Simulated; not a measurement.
## ZrO2 (P2_1/c):V_O (site 2), thermodynamic levels from a 96-atom cell

Wanted: the transition levels of a vacancy in ZrO2 (P2_1/c), from a cell of 96 host atoms with 1 O taken out.

Program: an electronic-structure code. Level of theory: place-levels on r2SCAN runs: charge-transition levels and formation energies with image-charge correction and potential alignment at the atomic sites; PAW set soft_1. Results are calculated unless marked as measured.

## (1) Set-up

The cell holds 95 atoms: 32 Zr and 63 O. Cell: a = 10.304 Å, b = 10.454 Å, c = 10.658 Å, α = 90.0°, β = 99.4°, γ = 90.0°. It derives from ZrO2 (space group P2_1/c). Nearest the centre at fractional (0.725, 0.371, 0.489): Zr51 at 2.15 Å, Zr49 at 2.17 Å, Zr61 at 2.26 Å, Zr87 at 2.27 Å, O71 at 2.55 Å, O66 at 2.59 Å, O67 at 2.67 Å, O56 at 2.67 Å.

Known beforehand: the electronic dielectric constant, principal values (4.99, 5.46, 5.48), and the static one, principal values (17.55, 22.75, 24.92), computed on the host (DFPT, PBEsol, on the r2SCAN cell), and a cell off the functional's own equilibrium shifts the ionic part.

The cell's shortest repeat is 10.3 Å.

## (2) The runs of each charge state

Levels follow from differences of total energies between charge states, each relaxed by itself.

Each atom starts 0.05 Å or so off its site in a random direction. Forces are taken at one point at (¼, ¼, ¼). The cell holds 1 electron more than the neutral one, with a uniform background that keeps it neutral on the whole. The electron count is odd, so at least one spin is unpaired; this run locks the moment at 1 μB.

The sampling was tested on the host first: at the k-points planned (1x1x1 shifted 0.25 0.25 0.25) its energy lies 0.000 eV an atom from the dense-mesh value, under the bound of 0.02 eV set for this test; that bounds the host's error, not the defect's.

One of the inputs; charge, spin and start change from state to state.

qm1_M1.relax/input.yaml reads:

```yaml
crystal:
  lattice:
    - [10.30448712, 0.0, 0.00352834]
    - [0.0, 10.45403705, 0.0]
    - [-1.74354127, 0.0, 10.51483505]
  atoms:
    - { symbol: Zr, position: [0.36192815, 0.47894413, 0.39512011] }
    - { symbol: Zr, position: [0.36192815, 0.27105587, 0.14512011] }
[... 8 atom lines left out ...]
    - { symbol: O, position: [0.4653976, 0.33315554, 0.32798761] }
[... 12 atom lines left out ...]
    - { symbol: O, position: [0.4653976, 0.41684446, 0.57798761] }
[... 24 atom lines left out ...]
    - { symbol: Zr, position: [0.86192815, 0.47894413, 0.39512011] }
[... 1 atom line left out ...]
    - { symbol: Zr, position: [0.63807185, 0.22894413, 0.35487989] }
[... 1 atom line left out ...]
    - { symbol: O, position: [0.5346024, 0.08315554, 0.42201239] }
[... 2 atom lines left out ...]
    - { symbol: O, position: [0.72480158, 0.37868602, 0.23895345] }
    - { symbol: O, position: [0.77519842, 0.12131398, 0.26104655] }
    - { symbol: O, position: [0.9653976, 0.33315554, 0.32798761] }
[... 2 atom lines left out ...]
    - { symbol: Zr, position: [0.86192815, 0.27105587, 0.64512011] }
[... 3 atom lines left out ...]
    - { symbol: O, position: [0.5346024, 0.16684446, 0.67201239] }
    - { symbol: O, position: [0.77519842, 0.12868602, 0.51104655] }
    - { symbol: O, position: [0.72480158, 0.37868602, 0.73895345] }
    - { symbol: O, position: [0.77519842, 0.12131398, 0.76104655] }
[... 2 atom lines left out ...]
    - { symbol: O, position: [0.9653976, 0.41684446, 0.57798761] }
[... 4 atom lines left out ...]
    - { symbol: O, position: [0.5346024, 0.58315554, 0.42201239] }
[... 3 atom lines left out ...]
    - { symbol: O, position: [0.77519842, 0.62131398, 0.26104655] }
[... 6 atom lines left out ...]
    - { symbol: Zr, position: [0.63807185, 0.52105587, 0.60487989] }
[... 2 atom lines left out ...]
    - { symbol: O, position: [0.77519842, 0.62868602, 0.51104655] }
[... 1 atom line left out ...]
    - { symbol: O, position: [0.77519842, 0.62131398, 0.76104655] }
[... 2 atom lines left out ...]
    - { symbol: O, position: [0.9653976, 0.91684446, 0.57798761] }
  host:
    repeats: [2, 2, 2]
    atoms:
      - { symbol: Zr, position: [0.7238563, 0.95788826, 0.79024022] }
      - { symbol: Zr, position: [0.7238563, 0.54211174, 0.29024022] }
      # ... 10 more atoms of the perfect host
total_charge: -1
basis:
  ecutwfc: 500
  xc_grid: 2
hamiltonian:
  xc: r2scan
  pseudopotentials: { kind: paw, paw: { folder: soft_1 } }
kpoints:
  mp_grid: { grid: [1, 1, 1], shift: [0.25, 0.25, 0.25] }
magnetization:
  spin_polarized: true
  initial_magnetization: 1
  spin_locking: { lock_magnetization: hard }
scf:
  occupations: { method: fixed }
  max_iter: 100
output:
  forces: true
  charged_corrections:
    epsilon: [[5.41, 0.0, 0.17], [0.0, 5.46, 0.0], [0.17, 0.0, 5.06]]
    static_epsilon: [[24.57, 0.0, 1.56], [0.0, 22.75, 0.0], [1.56, 0.0, 17.9]]
    defect_position: [0.724802, 0.371314, 0.488953]
relax:
  f_tol: 0.02
  max_steps: 80
  random_displacement: { amplitude: 0.05, seed: 2182 }
checkpoint:
  write: "../qm1_M1.relax.run"
  compress: false
  write_wavefunctions: true
  write_every: 100000
```

On the command line:

```
$ dft run input.yaml --threads 8 --pin off --max-ram 15073MiB --backend cpu --events-out ev --progress --plain --runs-dir out
```

Defect states can disperse in a cell of this size, so the energy is taken again at a 2×2×2 shifted mesh, on the relaxed structure.

The run of this state that the levels use, under r2SCAN:

qm1_M1.point/input.yaml reads:

```yaml
crystal:
  checkpoint: "../qm1_M1.relax.run"
  host: checkpoint
total_charge: -1
basis:
  ecutwfc: 500
  xc_grid: 2
hamiltonian:
  xc: r2scan
  pseudopotentials: { kind: paw, paw: { folder: soft_1 } }
kpoints:
  mp_grid: { grid: [2, 2, 2], shift: [0.5, 0.5, 0.5] }
magnetization:
  spin_polarized: true
  initial_magnetization: 1
  spin_locking: { lock_magnetization: hard }
scf:
  occupations: { method: fermi_dirac, width: 0.01 }
  max_iter: 100
output:
  forces: true
  eigenvalues: true
  charged_corrections:
    epsilon: [[5.41, 0.0, 0.17], [0.0, 5.46, 0.0], [0.17, 0.0, 5.06]]
    static_epsilon: [[24.57, 0.0, 1.56], [0.0, 22.75, 0.0], [1.56, 0.0, 17.9]]
    defect_position: [0.724802, 0.371314, 0.488953]
  eigenstates: { localisation: true }
  populations: true
  efg: {}
checkpoint:
  read: "../qm1_M1.relax.run"
  write: "../qm1_M1.point.run"
  compress: false
  write_wavefunctions: false
  write_every: 100000
```

Relaxations under r2SCAN at one point at (¼, ¼, ¼); times on 8 threads of Arm Neoverse V2, shared host:

```
charge  moment (μB)  occupations    outcome  steps  largest displacement against the far atoms (Å)     time
    −1            1        fixed  converged     12                                            0.09   10 min
     0            0        fixed  converged      6                                            0.08  2.3 min
    +1            1        fixed  converged      5                                            0.15  4.4 min
    +2            0        fixed  converged      5                                            0.35  2.1 min
```

Single points under r2SCAN at a 2×2×2 shifted mesh; times on 8 threads of Arm Neoverse V2, shared host:

```csv
charge,moment (μB),occupations,outcome,time
−1,1,fermi-dirac,converged,5.6 min
0,0,fermi-dirac,converged,2.1 min
+1,1,fermi-dirac,converged,4.3 min
+2,0,fermi-dirac,converged,2 min
```

Distances (Å) from the ideal centre to the nearest atoms after relaxation with r2SCAN:

| charge | moment (μB) | 1. | 2. | 3. | 4. | 5. | 6. |
| --- | --- | --- | --- | --- | --- | --- | --- |
| −1 | 1 | Zr 2.08 | Zr 2.10 | Zr 2.23 | Zr 2.26 | O 2.53 | O 2.60 |
| 0 | 0 | Zr 2.16 | Zr 2.17 | Zr 2.26 | Zr 2.29 | O 2.52 | O 2.53 |
| +1 | 1 | Zr 2.25 | Zr 2.25 | Zr 2.35 | Zr 2.36 | O 2.44 | O 2.45 |
| +2 | 0 | O 2.25 | O 2.29 | Zr 2.35 | Zr 2.37 | Zr 2.43 | Zr 2.44 |

## (3) place-levels, r2SCAN

A charged cell interacts with its images and the background, and its potential has another zero than the host's. place-levels removes the first by a point-charge model, screened by the static dielectric constant since the ions have relaxed around the charge, and the second by comparing potentials at atoms far from the defect.

The host is a run of the defect-free crystal in the same cutoffs, grids and k-points, so that basis and sampling errors cancel in part in the differences. The host is run in a cell of 12 atoms on a matching mesh. Its band edges are searched through the zone by a band path, so the gap is smaller than, or equal to, that on the mesh. Chemical potentials are energies per atom of O (O2 molecule), run with the same functional and cutoff.

levels.point.yaml reads:

```yaml
host:
  run: host.point.run
states: [qm1_M1.point.run, q0.point.run, qp1_M1.point.run, qp2.point.run]
geometry_from:
  qm1_M1.point.run: qm1_M1.relax.run
  q0.point.run: q0.relax.run
  qp1_M1.point.run: qp1_M1.relax.run
  qp2.point.run: qp2.relax.run
  host.point.run: host.relax.run
chemical_potentials:
  O:
    energy: -565.989614
    dataset: <sha256 of the dataset>
epsilon:
  - [5.41, 0.0, 0.17]
  - [0.0, 5.46, 0.0]
  - [0.17, 0.0, 5.06]
static_epsilon:
  - [24.57, 0.0, 1.56]
  - [0.0, 22.75, 0.0]
  - [1.56, 0.0, 17.9]
vertical:
  - { from: qm1_M1.point.run, to: qm1_M1.point_neutral.run }
  - { from: qp1_M1.point.run, to: qp1_M1.point_neutral.run }
  - { from: qp2.point.run, to: qp2.point_neutral.run }
```

On the command line:

```
$ dft place-levels levels.point.yaml -- --threads 8 --pin off --max-ram 15073MiB
```

Numbers of over 12 decimals in the logs are rounded to 6 here.

Output:

```text
[... repeated set-up lines and file paths are left out, and long positions are rounded to six places ...]
(+2/+1) 2.535 eV above the valence edge, 1.623 eV under the conduction edge
(+1/0) 2.921 eV above the valence edge, 1.238 eV under the conduction edge
(0/-1) 4.135 eV above the valence edge, 0.023 eV under the conduction edge
formation energy of charge +2: +1.027 eV with the Fermi level at the valence edge
formation energy of charge +1: +3.562 eV with the Fermi level at the valence edge
formation energy of charge 0: +6.483 eV with the Fermi level at the valence edge
formation energy of charge -1: +10.618 eV with the Fermi level at the valence edge
vertical -1 to 0: no energy, since no alignment is typed
  the change from vertical[0].from (qm1_M1.point.run) to vertical[0].to (qm1_M1.point_neutral.run): by its potential at epsilon [[5.41, 0, 0.17], [0, 5.46, 0], [0.17, 0, 5.06]] it stands at 0.769 0.362 0.444, with an rms radius of about 2.5 Å (1.5 1.5 1.3 Å [...]
vertical +1 to 0: no energy, since no alignment is typed
  the change from vertical[1].from (qp1_M1.point.run) to vertical[1].to (qp1_M1.point_neutral.run): by its potential at epsilon [[5.41, 0, 0.17], [0, 5.46, 0], [0.17, 0, 5.06]] it stands at 0.751 0.376 0.484, with an rms radius of about 1.8 Å (1.1 1.1 0.9 Å [...]
vertical +2 to 0: no energy, since no alignment is typed
  the change from vertical[2].from (qp2.point.run) to vertical[2].to (qp2.point_neutral.run): by its potential at epsilon [[5.41, 0, 0.17], [0, 5.46, 0], [0.17, 0, 5.06]] it stands at 0.737 0.395 0.474, with an rms radius of about 3.5 Å (2.0 2.1 1.9 Å across [...]
  edges by r2scan, gap 4.159 eV; the host is sampled to repeats of 27.12 Å
  the defect's cells are sampled to repeats of 27.12 Å, like sampling
  charge +2: -170277.2995 eV with its correction of +0.165 eV, at epsilon [[24.57, 0, 1.56], [0, 22.75, 0], [1.56, 0, 17.9]], aligned at sites: -0.0981 eV, mean over 53 atomic sites at or beyond 5.15 Å from the defect at [0.7248, 0.3713, 0.4890], with [...]
  charge +1: -170264.7398 eV with its correction of +0.005 eV, at epsilon [[24.57, 0, 1.56], [0, 22.75, 0], [1.56, 0, 17.9]], aligned at sites: -0.0851 eV, mean over 53 atomic sites at or beyond 5.15 Å from the defect at [0.7248, 0.3713, 0.4890], with [...]
  charge 0: +0.000 eV for its dipole among its images, +0.000 omitted
  charge -1: -170237.6347 eV with its correction of +0.151 eV, at epsilon [[24.57, 0, 1.56], [0, 22.75, 0], [1.56, 0, 17.9]], aligned at sites: -0.0603 eV, mean over 53 atomic sites at or beyond 5.15 Å from the defect at [0.7248, 0.3713, 0.4890], with [...]
  of states[3] (qp2.point.run): it parts from the run at its places by a charge that spreads by about 2.1 Å along one vector (1.8 Å or more is wide), by its potential at epsilon [[5.41, 0, 0.17], [0, 5.46, 0], [0.17, 0, 5.06]], taken for that of held ions [...]
  of states[2] (qp1_M1.point.run): stability_check_not_made
  of states[0] (qm1_M1.point.run): stability_check_not_made
  of vertical[0].from (qm1_M1.point.run): stability_check_not_made
  of vertical[1].from (qp1_M1.point.run): stability_check_not_made
  of vertical[2].from (qp2.point.run): it parts from the run at its places by a charge that spreads by about 2.1 Å along one vector (1.8 Å or more is wide), by its potential at epsilon [[5.41, 0, 0.17], [0, 5.46, 0], [0.17, 0, 5.06]], taken for that of held [...]
  vertical[2].to (qp2.point_neutral.run): levels filled in part (TS 0.004 eV): its energy is of no whole electron's
```

It took 0.48 s on 8 threads of Arm Neoverse V2, shared host.

Under r2SCAN the gap is 4.16 eV, (+2/+1) 2.54, (+1/0) 2.92, (0/−1) 4.14 eV.

Levels between the charges placed, in eV above the valence top:

|  | gap (eV) | (+2/+1) | (+1/0) | (0/−1) |
| --- | --- | --- | --- | --- |
| r2SCAN | 4.16 | 2.54 | 2.92 | 4.14 |

Corrections by state:

```
charge  moment (μB)  image terms and alignment (eV)  band filling (eV)                                  ε used  over the lowest of its charge, as the program ranks them, band filling apart (eV)
    +2          0.0                           0.165                  -  principal values (17.55, 22.75, 24.92)                                                                              0.000
    +1          1.0                           0.005                  -  principal values (17.55, 22.75, 24.92)                                                                              0.000
     0          0.0                           0.000                  -                                       -                                                                              0.000
    −1          1.0                           0.151                  -  principal values (17.55, 22.75, 24.92)                                                                              0.000
```

The charged structures listed were also run neutral, and place-levels reads from each pair, by the potential or the spins, how wide the charge is by which they differ; that can be the carrier of either run.

```csv
charge,rms radius (Å),spread where it is widest against the cell (Å),wide from (Å),reading
+2,3.5,2.12,1.81,wide
+1,1.8,1.11,1.76,narrow
−1,2.5,1.52,1.76,narrow
```

The neutral runs of these pairs need not share the spin of the lowest neutral state, and very wide values only mean spread over the cell.

From the program's caveats on the states, each cut to its opening words:

- charge +2: it parts from the run at its places by a charge that spreads by about 2.1 Å along one vector (1.8 Å or more is wide), by its potential at epsilon [[5.41, 0, [...]
- charge +2: its alignment with the host at atomic sites is doubtful: the mean over the far sites moves by +0.0504 eV from their farther parts to their nearer, more than [...]
- charge +1 (1 μB), −1 (1 μB): flagged: stability check not made

The host's formation energy from the elements is -3.743 eV per atom; it sets how far the chemical potentials can move.

Limit set by the element alone; other compounds of these elements are not counted. Chemical potentials from the elements' reference states: O 0.00 eV, Zr -11.23 eV. Formation energy by charge state (O-rich; gap 4.16 eV):

```csv
charge,at valence top (eV),at conduction bottom (eV),correction included (eV)
+2,1.03,9.34,0.17
+1,3.56,7.72,0.01
0,6.48,6.48,0.00
−1,10.62,6.46,0.15
```

(Fermi level (eV), lowest formation energy (eV)): (0.00, 1.03), (0.38, 1.78), (0.76, 2.54), (1.13, 3.29), (1.51, 4.05), (1.89, 4.80), (2.27, 5.57), (2.65, 6.21), (3.03, 6.48), (3.40, 6.48), (3.78, 6.48), (4.16, 6.46)

Limit set by the element alone; other compounds of these elements are not counted. Chemical potentials from the elements' reference states: Zr 0.00 eV, O -5.61 eV. Formation energies (Zr-rich), with the Fermi level at the valence top and at the conduction bottom (gap 4.16 eV):

```
charge  at valence top (eV)  at conduction bottom (eV)  correction included (eV)
    +2                -4.59                       3.73                      0.17
    +1                -2.05                       2.11                      0.01
     0                 0.87                       0.87                      0.00
    −1                 5.00                       0.85                      0.15
```

| Fermi level (eV) | lowest formation energy (eV) |
| --- | --- |
| 0.00 | -4.59 |
| 0.38 | -3.83 |
| 0.76 | -3.08 |
| 1.13 | -2.32 |
| 1.51 | -1.57 |
| 1.89 | -0.81 |
| 2.27 | -0.05 |
| 2.65 | 0.60 |
| 3.03 | 0.87 |
| 3.40 | 0.87 |
| 3.78 | 0.87 |
| 4.16 | 0.85 |

[end of part 1 of 2]

[Logs are printed without paths, hosts, clocks, repeated set-up lines and the standing remarks that a program may print on its own settings, such as how far it seeks lower states.]

[Hosts, paths, dates, database ids (printed as entryN), source tags and the programs' standing remarks are cut or masked in the printed files.]

[Where a table of states has a column of steps, it counts the stored structures, which are thinned; the runs took as many ionic steps or more.]

[A defect's name tells the site on which it was built; relaxed atoms can leave that site.]

[For some hosts the program warned that the k-mesh of the response run may be too coarse for force constants and the static dielectric constant; such warnings are not shown here.]
